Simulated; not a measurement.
# Formation energy and levels of the hydrogen interstitial H_i (12-fold void) in MgAl2C2 (P-3m1)

Charge states of H_i (12-fold void) in MgAl2C2 (P-3m1), set against the band edges. Model: a cell of 90 host atoms with 1 H put in.

Calculated with an electronic-structure code; place-levels on LDA runs: charge-transition levels and formation energies with image-charge correction and potential alignment at the atomic sites.

## (1) Starting point

The cell holds 91 atoms: 18 Mg, 36 Al, 36 C and 1 H. Its edges and angles: a = 10.041 Å, b = 10.041 Å, c = 11.411 Å, α = 90.0°, β = 90.0°, γ = 120.0°. It derives from MgAl2C2 (space group P-3m1). Nearest the centre at fractional (0.667, 0.667, 0.250): H91 at 0.00 Å, Al82 at 2.11 Å, Al83 at 2.11 Å, Al73 at 2.11 Å, Al52 at 2.11 Å, Al42 at 2.11 Å, Al43 at 2.11 Å, C85 at 2.34 Å.

Screening for the image-charge correction: ε∞ = (7.46, 7.46, 8.63), ε0 = (15.88, 15.88, 30.78), computed on the host (DFPT, LDA).

The cell's shortest repeat is 10.0 Å.

## (2) Charge states

A transition level is the Fermi level at which two charge states cost the same, so each charge needs its own total energy, at its own relaxed structure.

Each atom starts 0.05 Å or so off its site in a random direction: a symmetric start keeps its symmetry, and would miss off-centre moves and Jahn–Teller distortions. Forces are taken at the zone centre alone. The cell holds 1 electron more than the neutral one, with a uniform background that keeps it neutral on the whole.

One state's input; the others differ in charge, spin, start and seed, and in occupations where the table says so.

qm1.relax/input.yaml

```yaml
crystal:
  lattice:
    - [3.34697889, 0.0, 0.0]
    - [-1.67348944, 2.89856874, 0.0]
    - [0.0, 0.0, 5.70527644]
  atoms:
    - { symbol: Mg, position: [0.0, 0.0, 0.0] }
    - { symbol: Al, position: [0.66666667, 0.33333333, 0.34951232] }
    - { symbol: Al, position: [0.33333333, 0.66666667, 0.65048768] }
    - { symbol: C, position: [0.33333333, 0.66666667, 0.26893359] }
    - { symbol: C, position: [0.66666667, 0.33333333, 0.73106641] }
  supercell: [3, 3, 2]
  defects:
    - { interstitial: { symbol: H, position: [0.666667, 0.666667, 0.25] } }
total_charge: -1
basis:
  ecutwfc: 420
  xc_grid: 2
hamiltonian:
  xc: lda
kpoints:
  mp_grid: { grid: [1, 1, 1] }
scf:
  occupations: { method: fixed }
  max_iter: 60
output:
  forces: true
  charged_corrections:
    epsilon: [7.46, 7.46, 8.63]
    static_epsilon: [15.88, 15.88, 30.78]
relax:
  f_tol: 0.02
  max_steps: 80
  random_displacement: { amplitude: 0.05, seed: 231 }
checkpoint:
  write: "../qm1.relax.run"
  compress: false
  write_wavefunctions: true
  write_every: 100000
```

Launch:

```bash
> dft run input.yaml --threads 4 --pin off --max-ram 6594MiB --backend cpu --events-out ev --progress --plain --runs-dir out
```

The relaxed structure is kept and the sampling changed to a 2×2×2 shifted mesh.

The run of this state that the levels use, under LDA:

qm1.point/input.yaml

```yaml
crystal:
  checkpoint: "../qm1.relax.run"
  host: checkpoint
total_charge: -1
basis:
  ecutwfc: 420
  xc_grid: 2
hamiltonian:
  xc: lda
kpoints:
  mp_grid: { grid: [2, 2, 2], shift: [0.5, 0.5, 0.5] }
scf:
  occupations: { method: fermi_dirac, width: 0.01 }
  max_iter: 60
output:
  forces: true
  eigenvalues: true
  charged_corrections:
    epsilon: [7.46, 7.46, 8.63]
    static_epsilon: [15.88, 15.88, 30.78]
    defect_position: [0.666667, 0.666667, 0.25]
  eigenstates: { localisation: true }
  populations: true
  band_densities: [{ bands: [v1, v1] }, { bands: [c1, c1] }]
  write_density: true
  write_potential: true
  volumetric_format: npy
checkpoint:
  write: "../qm1.point.run"
  compress: false
  write_wavefunctions: false
  write_every: 100000
```

Relaxations under LDA at the zone centre alone; times on 4 threads of Arm Neoverse V2, shared host:

| charge | moment (μB) | occupations | outcome | steps | largest displacement against the far atoms (Å) | time |
| --- | --- | --- | --- | --- | --- | --- |
| −1 | 0 | fixed | converged | 5 | 0.06 | 24 s |
| 0 | 1 | fixed | converged | 5 | 0.02 | 47 s |
| +1 | 0 | fixed | not converged | - | - | 21 s |
| +1 | 0 | fermi-dirac | converged | 27 | 3.09 | 2.3 min |

Single points under LDA at a 2×2×2 shifted mesh; times on 4 threads of Arm Neoverse V2, shared host:

| charge | moment (μB) | occupations | outcome | time |
| --- | --- | --- | --- | --- |
| −1 | 0 | fermi-dirac | converged | 2 min |
| 0 | 1 | fermi-dirac | converged | 3.5 min |
| +1 | 0 | fermi-dirac | converged | 2 min |

Distances (Å) from H91 to the nearest atoms after relaxation with LDA:

| charge | moment (μB) | 1. | 2. | 3. | 4. | 5. | 6. |
| --- | --- | --- | --- | --- | --- | --- | --- |
| −1 | 0 | Al 2.05 | Al 2.05 | Al 2.05 | Al 2.06 | Al 2.06 | Al 2.06 |
| 0 | 1 | Al 2.10 | Al 2.10 | Al 2.10 | Al 2.10 | Al 2.11 | Al 2.11 |
| +1 | 0 | C 1.12 | Mg 2.16 | Mg 2.16 | Mg 2.16 | Al 2.40 | Al 2.52 |

## (3) Placing the levels, LDA

A charged cell interacts with its images and the background, and its potential has another zero than the host's. place-levels removes the first by a point-charge model, screened by the static dielectric constant since the ions have relaxed around the charge, and the second by comparing potentials at atoms far from the defect.

The host is a run of the defect-free crystal in the same cutoffs, grids and k-points, so that basis and sampling errors cancel in part in the differences. The host is run in a cell of 5 atoms on a matching mesh. Its band edges are searched through the zone by a band path, so the gap is smaller than, or equal to, that on the mesh. Chemical potentials are energies per atom of H (H2 molecule), run with the same functional and cutoff.

levels.point.yaml

```yaml
host:
  run: host.point.run
states: [qm1.point.run, q0_M1.point.run, qp1.point.run]
geometry_from:
  qm1.point.run: qm1.relax.run
  q0_M1.point.run: q0_M1.relax.run
  qp1.point.run: qp1.relax_smeared.run
  host.point.run: host.relax.run
chemical_potentials:
  H:
    energy: -15.478237
    dataset: "<sha256 of the dataset>"
```

Launch:

```bash
> dft place-levels levels.point.yaml -- --threads 4 --pin off --max-ram 6594MiB
```

Numbers of over 12 decimals in the logs are rounded to 6 here.

What it wrote:

```text
[... repeated set-up lines and file paths are left out, and long positions are rounded to six places ...]
(+1/0) 2.334 eV above the valence edge, in the conduction band; not on the lower envelope
(0/-1) 0.249 eV above the valence edge, 1.504 eV under the conduction edge; not on the lower envelope
(+1/-1) 1.291 eV above the valence edge, 0.462 eV under the conduction edge: charges between them are lowest nowhere
formation energy of charge +1: -0.324 eV with the Fermi level at the valence edge
formation energy of charge 0: +2.010 eV with the Fermi level at the valence edge
formation energy of charge -1: +2.259 eV with the Fermi level at the valence edge
  edges by lda, gap 1.753 eV; the host is sampled to repeats of 20.08 Å
  the defect's cells are sampled to repeats of 20.08 Å, like sampling
  charge +1: -61475.0361 eV with its correction of +0.122 eV, at epsilon [15.88, 15.88, 30.78], aligned at sites: +0.0185 eV, mean over 46 atomic sites at or beyond 5.02 Å from the defect at [0.6667, 0.6667, 0.2500], with +0.001073 for the charge's moments [...]
  charge 0: +0.000 eV for its dipole among its images, +0.000 omitted
  charge -1: -61454.9315 eV with its correction of +0.087 eV, at epsilon [15.88, 15.88, 30.78], aligned at sites: +0.0167 eV, mean over 46 atomic sites at or beyond 5.02 Å from the defect at [0.6667, 0.6667, 0.2500], with -0.002977 for the charge's moments [...]
  of states[2] (qp1.point.run): how wide its charge is, is not read beside other atoms or cores, and a band state would take no correction. [...]
  of states[1] (q0_M1.point.run): it set out from the moments of a save, which an earlier run chose (saved_moments_taken)
  of states[0] (qm1.point.run): how wide its charge is, is not read beside other atoms or cores, and a band state would take no correction. [...]
```

It took 0.21 s on 4 threads of Arm Neoverse V2, shared host.

Levels between the charges placed, in eV above the valence top:

|  | gap (eV) | (+1/0) | (0/−1) |
| --- | --- | --- | --- |
| LDA | 1.75 | 2.33 | 0.25 |

Corrections by state:

| charge | moment (μB) | image terms and alignment (eV) | band filling (eV) | ε used | over the lowest of its charge, as the program ranks them, band filling apart (eV) |
| --- | --- | --- | --- | --- | --- |
| +1 | 0.0 | 0.122 | - | principal values (15.88, 15.88, 30.78) | 0.000 |
| 0 | 1.0 | 0.000 | - | - | 0.000 |
| −1 | 0.0 | 0.087 | - | principal values (15.88, 15.88, 30.78) | 0.000 |

From the program's caveats on the states, each cut to its opening words:

- charge +1, −1: how wide its charge is, is not read beside other atoms or cores, and a band state would take no correction
- charge 0 (1 μB): it set out from the moments of a save, which an earlier run chose
- charge −1: its sublattices stand up to 0.0030 Å off the host's, which by the two runs' forces adds about +0.02 eV to its energy against the host's, and moves the band [...]
- charge −1: its displacements don't fall off away from the defect: farther atoms stand 0.011 Å off the host's places

Chemical potentials of the elements' reference phases, run alike. Formation energies (elemental references), with the Fermi level at the valence top and at the conduction bottom (gap 1.75 eV):

| charge | at valence top (eV) | at conduction bottom (eV) | correction included (eV) |
| --- | --- | --- | --- |
| +1 | -0.32 | 1.43 | 0.12 |
| 0 | 2.01 | 2.01 | 0.00 |
| −1 | 2.26 | 0.51 | 0.09 |

```json
{"Fermi level (eV)": "0.00", "lowest formation energy (eV)": "-0.32"}
{"Fermi level (eV)": "0.16", "lowest formation energy (eV)": "-0.16"}
{"Fermi level (eV)": "0.32", "lowest formation energy (eV)": "-0.01"}
{"Fermi level (eV)": "0.48", "lowest formation energy (eV)": "0.15"}
{"Fermi level (eV)": "0.64", "lowest formation energy (eV)": "0.31"}
{"Fermi level (eV)": "0.80", "lowest formation energy (eV)": "0.47"}
{"Fermi level (eV)": "0.96", "lowest formation energy (eV)": "0.63"}
{"Fermi level (eV)": "1.12", "lowest formation energy (eV)": "0.79"}
{"Fermi level (eV)": "1.28", "lowest formation energy (eV)": "0.95"}
{"Fermi level (eV)": "1.43", "lowest formation energy (eV)": "0.82"}
{"Fermi level (eV)": "1.59", "lowest formation energy (eV)": "0.66"}
{"Fermi level (eV)": "1.75", "lowest formation energy (eV)": "0.51"}
```

Transition levels lie at 1.29 eV (+1/−1) above the valence top. The step +1/−1 skips a computed charge state: negative-U behaviour.

## (4) Results

- gap of the host: 1.75 eV (LDA)
- level (plus 1/0): 2.33 eV above the valence top, past the conduction bottom, not a change between lowest states
- level (0/minus 1): 0.25 eV above the valence top, not a change between lowest states
- level (plus 1/minus 1): 1.29 eV above the valence top
- lowest of the charges placed, just above the valence top (0.02 eV): +1
- lowest of the charges placed, just below the conduction bottom (0.02 eV): −1
- lowest formation energy at mid-gap of the charges run, elemental references: 0.55 eV

What this shows: Of the charges placed (−1, 0 and +1), the lowest changes at 1.29 eV (+1/−1) above the valence top, in a gap of 1.75 eV. (+1/−1) passes over charge 0, which lies 1.04 eV above the two there; a lower structure or spin state of it, if missed, would change that. Charges above +1 and below −1 were not placed, so these runs say nothing of levels that involve them. States placed: +1 at 0 μB; 0 at 1 μB; −1 at 0 μB. Other spin states or structures, where not listed, weren't placed. At charge +1 the atom put in ends up to 3.1 Å from its starting place, so the name tells the start alone and the levels can join different sites. H is taken at its element; compounds, which aren't counted here, bound the chemical potentials and would shift these formation energies. Keep in mind: LDA makes the gap too small and tends to spread out bound carriers; force components of up to 0.27 eV/Å remain in a run at the final settings.

[Logs are printed without paths, hosts, clocks, repeated set-up lines and the standing remarks that a program may print on its own settings, such as how far it seeks lower states.]

[Hosts, paths, dates, database ids (printed as entryN), source tags and the programs' standing remarks are cut or masked in the printed files.]

[Where a table of states has a column of steps, it counts the stored structures, which are thinned; the runs took as many ionic steps or more.]

[A defect's name tells the site on which it was built; relaxed atoms can leave that site.]

[For some hosts the program warned that the k-mesh of the response run may be too coarse for force constants and the static dielectric constant; such warnings are not shown here.]
